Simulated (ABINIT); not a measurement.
Planning a run of ABINIT 10.8.3.22 (patched build) on Diamond (Fd-3m, 2 atoms a cell). The input:

```
acell 3*1.0 Angstrom
rprim 
  -0.000000000000 1.783370000000 1.783370000000
  1.783370000000 -0.000000000000 1.783370000000
  1.783370000000 1.783370000000 0.000000000000
ntypat 1
znucl 6
natom 2
typat 1 1
xred 
  -0.000000000000 0.000000000000 0.000000000000
  0.250000000000 0.250000000000 0.250000000000
pp_dirpath "pseudos"
pseudos "C.upf"
ecut 37
ngkpt 6 6 6
nshiftk 1
shiftk 0 0 0
kptopt 1
chksymbreak 0
istwfk *1
occopt 1
irdwfk 1
optdriver 3
nband 37
ecuteps 5.6
inclvkb 2
awtr 1
symchi 1
gwcalctyp 2
nfreqre 6
freqremax 40 eV
nfreqim 4
spmeth 1
nomegasf 120
indata_prefix "in"
outdata_prefix "out"
tmpdata_prefix "tmp"
```

```sh
abinit run.abi > log
```

**Question.** Estimate wall time and host memory on 1 MPI rank of Arm Neoverse V2, shared host.

It took 20 s; on shared hardware allow 9.8 s to 39 s. Peak host memory was 0.15 GiB.

[Paths, hosts, dates, memory and timing lines, banners, echoed tables and standing remarks are left out of the program output.]

[Logs are printed without paths, hosts, clocks, repeated set-up lines and the standing remarks that a program may print on its own settings, such as how far it seeks lower states.]

[Runs of the session that timed out or met a known fault of the program may be left out.]

[Hosts, paths, dates, database ids (printed as entryN), source tags and the programs' standing remarks are cut or masked in the printed files.]

[G0W0 gaps are taken among the corrected bands and points alone; a level outside them can change the order at an edge.]

[Where the unnamed code stands beside ABINIT at settings called matched, ABINIT's density can come from a denser mesh and the files from another edition; pairs whose starting gaps differed by over 0.03 eV were left out, so agreement reads better than it is.]
